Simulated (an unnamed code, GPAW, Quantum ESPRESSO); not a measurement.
# The (001) face of SrAlSi (slab Sr3Al4Si4): surface electronic structure, part 3 of 7

Wanted: the bands by layer, the work function or ionisation potential, and valence spectra of the (001) face of SrAlSi (slab Sr3Al4Si4).

unnamed code, Quantum ESPRESSO 7.5 and GPAW 26.7.0; DFT, LDA, plane-wave PAW, default files, scalar-relativistic (the session's first sound run).

So far, work function, upper face (eV): step 3 (relaxing the atoms) 4.77.

## (4) Bands by layer (continued)

Shapes are the site's partial DOS without matrix elements, which overweights lines from ligand s bands. Intensity against emission energy less the core level's binding energy, zero at the Fermi level; read off at these points; 7 of 10 lines; values in % of the unpolarised maximum:

| emission energy less the core level's binding energy (eV) | Al K-beta | Al K-beta, E along x | Al K-beta, E along y | Al K-beta, E along z | Al L2,3 | Si K-beta | Si K-beta, E along x |
| --- | --- | --- | --- | --- | --- | --- | --- |
| -19.0 | 0.795 | 0.748 | 0.748 | 0.887 | 0.226 | 0.371 | 0.346 |
| -18.0 | 2.42 | 2.17 | 2.17 | 2.93 | 0.705 | 0.978 | 0.863 |
| -17.0 | 4.27 | 3.78 | 3.78 | 5.25 | 1.50 | 1.70 | 1.50 |
| -16.0 | 1.34 | 1.27 | 1.27 | 1.47 | 0.397 | 0.623 | 0.588 |
| -15.0 | 0.763 | 0.806 | 0.806 | 0.673 | 0.314 | 0.399 | 0.407 |
| -14.0 | 0.690 | 0.795 | 0.795 | 0.478 | 0.364 | 0.378 | 0.406 |
| -13.0 | 0.788 | 0.963 | 0.963 | 0.434 | 0.494 | 0.422 | 0.470 |
| -12.0 | 1.05 | 1.34 | 1.34 | 0.454 | 0.764 | 0.517 | 0.594 |
| -11.0 | 1.63 | 2.19 | 2.19 | 0.526 | 1.45 | 0.692 | 0.825 |
| -10.0 | 3.45 | 4.82 | 4.82 | 0.690 | 4.91 | 1.10 | 1.38 |
| -9.0 | 12.6 | 18.3 | 18.3 | 1.19 | 33.2 | 2.59 | 3.52 |
| -8.0 | 34.8 | 51.3 | 51.3 | 2.01 | 53.5 | 4.83 | 6.76 |
| -7.8 | 36.0 | 53.0 | 53.0 | 2.07 | 46.2 | 4.91 | 6.85 |
| -7.0 | 23.6 | 34.4 | 34.4 | 1.97 | 17.1 | 4.81 | 6.52 |
| -6.0 | 10.1 | 13.8 | 13.8 | 2.63 | 28.3 | 13.8 | 19.6 |
| -5.0 | 18.5 | 24.6 | 24.6 | 6.23 | 95.9 | 31.9 | 45.9 |
| -4.0 | 28.0 | 33.7 | 33.7 | 16.7 | 39.9 | 30.9 | 40.3 |
| -3.0 | 62.6 | 67.1 | 67.1 | 53.5 | 22.3 | 52.1 | 57.4 |
| -2.4 | 88.3 | 94.4 | 94.4 | 75.9 | 21.0 | 75.5 | 78.2 |
| -2.0 | 94.2 | 92.6 | 92.6 | 97.4 | 16.2 | 88.4 | 79.8 |
| -1.7 | 99.7 | 90.4 | 90.4 | 118 | 13.2 | 99.0 | 79.4 |
| -1.0 | 90.0 | 51.7 | 51.7 | 166 | 6.61 | 79.6 | 49.9 |
| -0.7 | 85.6 | 35.6 | 35.6 | 185 | 4.92 | 68.0 | 34.9 |
| 0.0 | 44.3 | 11.5 | 11.5 | 101 | 6.61 | 25.1 | 10.5 |
| 1.0 | 5.61 | 3.09 | 3.09 | 10.2 | 0.361 | 4.73 | 3.09 |

Sums over each group's atoms; left-over states aren't shared out by site. Site centres, by row:

| group | element | shell | occupied states | centre of occupied part (eV) | centre up to the window's top (eV) |
| --- | --- | --- | --- | --- | --- |
| layer 1 | Al | 3s | 0.9943 | -5.455 | -3.389 |
| layer 1 | Al | 3p | 1.944 | -3.178 | -1.436 |
| layer 1 | Si | 3s | 1.284 | -6.999 | -5.746 |
| layer 1 | Si | 3p | 3.412 | -2.3 | -1.699 |
| layer 2 | Sr | 5s | 0.4276 | -4.717 | -2.587 |
| layer 2 | Sr | 4p | 5.855 | -17.17 | -17.17 |
| layer 2 | Sr | 5p | 0.1204 | -4.388 | -3.897 |
| layer 3 | Al | 3s | 0.9847 | -6.08 | -4.003 |
| layer 3 | Al | 3p | 2.529 | -3.508 | -2.108 |
| layer 3 | Si | 3s | 1.265 | -7.574 | -5.87 |
| layer 3 | Si | 3p | 3.467 | -3.004 | -2.291 |
| middle | Sr | 5s | 0.4149 | -4.68 | -1.649 |
| middle | Sr | 4p | 5.871 | -17.36 | -17.36 |
| middle | Sr | 5p | 0.108 | -4.429 | -4.026 |
| other layers | Al | 3s | 1.979 | -5.766 | -3.694 |
| other layers | Al | 3p | 4.474 | -3.365 | -1.795 |
| other layers | Si | 3s | 2.549 | -7.284 | -5.81 |
| other layers | Si | 3p | 6.88 | -2.655 | -2 |
| other layers | Sr | 5s | 0.4276 | -4.717 | -2.587 |
| other layers | Sr | 4p | 5.855 | -17.17 | -17.17 |
| other layers | Sr | 5p | 0.1204 | -4.388 | -3.897 |

Table of broadened DOS, unweighted empty DOS by E, zero at the Fermi level; read off at these points:

| E (eV) | broadened DOS, unweighted empty DOS (states/eV/cell) |
| --- | --- |
| -0.93 | 4.6e-5 |
| -0.82 | 3.2e-4 |
| -0.72 | 0.00177 |
| -0.62 | 0.00813 |
| -0.53 | 0.0309 |
| -0.42 | 0.0971 |
| -0.33 | 0.253 |
| -0.23 | 0.552 |
| -0.12 | 1.01 |
| -0.03 | 1.59 |
| 0.07 | 2.18 |
| 0.17 | 2.67 |
| 0.28 | 3.05 |
| 0.38 | 3.33 |
| 0.47 | 3.57 |
| 0.57 | 3.77 |
| 0.68 | 3.95 |
| 0.78 | 4.12 |
| 0.88 | 4.27 |
| 0.97 | 4.39 |
| 1.07 | 4.48 |
| 1.18 | 4.63 |
| 1.27 | 4.94 |
| 1.38 | 5.49 |
| 1.48 | 6.28 |
| 1.57 | 7.14 |
| 1.68 | 7.85 |
| 1.77 | 8.15 |
| 1.88 | 7.95 |
| 1.98 | 7.37 |

The spectra weight each projected shell by its atomic cross section (Dirac–Hartree–Slater) and angular factor, for unpolarised light with the analyser at 45° from the beam. Broadening, on top of any smearing of the DOS itself: a Gaussian of 0.35 eV and a Lorentzian of 0.05 eV plus 0.05 times the binding energy (full widths), Fermi edge at 300 K. Each atom is damped by exp[−depth/(λ cos θ)], θ = 0° from the normal, λ from the universal curve. Curves are cut 10 eV under the photon energy, above any shell that the free atom's threshold puts out of reach, or at the lower edge of the window: 11.2 eV at 21.2 eV, 19.4 eV at 60 eV, 19.4 eV at 1486.7 eV and 19.4 eV at 5950 eV. A star in tables and legends marks shells that hold the states left over by the projection (2.0 % of the filled ones), a stand-in for orbitals that the files don't project on. Dipole terms alone, which is rough above 3 keV; no background, satellites or final-state effects.

Share of each shell in the spectrum's area (%), by photon energy:

| shell | 21.2 eV | 60 eV | 1486.7 eV | 5950 eV |
| --- | --- | --- | --- | --- |
| Al 3s | 8.0 | 7.0 | 3.6 | 3.2 |
| Al 3p | 11.1 | 13.0 | 1.1 | 0.3 |
| Si 3s | 8.6 | 11.8 | 7.1 | 6.7 |
| Si 3p | 32.2 | 32.7 | 3.7 | 1.1 |
| Sr 4p | 0.0 | 34.8 | 83.2 | 87.5 |
| Sr 4d* | 39.2 | 0.2 | 0.7 | 0.2 |

Regions along c: top from 17.7 to 25.3 Å, middle from 10.6 to 17.7 Å.

States with weight above 0.08 nearest the zero at K of the zone, within the window kept, -8.0 to 2.8 eV (levels that the program groups as degenerate share a row):

| E (eV) | weight, total | weight, top | weight, middle |
| --- | --- | --- | --- |
| -1.46 | 1.00 | 0.13 | 0.75 |
| -1.20 | 1.00 | 0.17 | 0.67 |
| -0.68 | 1.00 | 0.13 | 0.73 |
| -0.34 | 1.00 | 0.19 | 0.61 |
| -0.24 | 1.00 | 0.47 | 0.06 |
| -0.20 | 1.00 | 0.45 | 0.09 |
| 0.71 | 1.00 | 0.46 | 0.07 |
| 0.80 | 1.00 | 0.46 | 0.09 |
| 2.47 | 1.00 | 0.15 | 0.69 |
| 2.52 | 1.00 | 0.23 | 0.55 |

States with weight above 0.08 nearest the zero at Γ of the zone, within the window kept, -8.0 to 2.8 eV (levels that the program groups as degenerate share a row):

| E (eV) | weight, total | weight, top | weight, middle |
| --- | --- | --- | --- |
| -1.47 | 1.00 | 0.31 | 0.38 |
| -1.24 | 2.00 | 0.08 | 1.83 |
| -1.08 | 2.00 | 0.11 | 1.77 |
| -0.44 | 2.00 | 0.97 | 0.07 |
| -0.43 | 2.00 | 0.94 | 0.11 |
| 0.39 | 1.00 | 0.24 | 0.51 |
| 0.98 | 1.00 | 0.09 | 0.81 |
| 1.05 | 1.00 | 0.16 | 0.68 |
| 1.41 | 2.00 | 0.18 | 1.64 |
| 1.56 | 1.00 | 0.34 | 0.33 |

States with weight above 0.08 nearest the zero at M of the zone, within the window kept, -8.0 to 2.8 eV (levels that the program groups as degenerate share a row):

| E (eV) | weight, total | weight, top | weight, middle |
| --- | --- | --- | --- |
| -1.51 | 1.00 | 0.48 | 0.03 |
| -0.99 | 1.00 | 0.21 | 0.57 |
| -0.72 | 1.00 | 0.43 | 0.14 |
| -0.61 | 1.00 | 0.27 | 0.47 |
| -0.33 | 1.00 | 0.29 | 0.42 |
| -0.19 | 1.00 | 0.40 | 0.20 |
| 0.43 | 1.00 | 0.12 | 0.75 |
| 0.92 | 1.00 | 0.34 | 0.32 |
| 1.30 | 1.00 | 0.37 | 0.27 |
| 1.36 | 1.00 | 0.46 | 0.08 |

The largest force component on a free atom is 0.006 eV/Å, so the atoms are at rest for these settings too. At the Fermi level the DOS is 3.81 states/eV a cell.

Cost of the run (unnamed code, SCF, states at listed k-points, fields at the nuclei and DOS, LDA, Sr3Al4Si4, 11 atoms, k-mesh 12×12×1, cutoff 420 eV): 17 s of wall time on 4 threads of Intel Xeon 6975P-C (Granite Rapids), shared host.

[end of part 3 of 7]

[Hosts, paths, dates, database ids (printed as entryN), source tags and the programs' standing remarks are cut or masked in the printed files.]

[Maps of the electrostatic potential energy from the unnamed code leave out the sawtooth potential of an applied field or a dipole correction, so their vacuum need not be flat; work functions include it.]
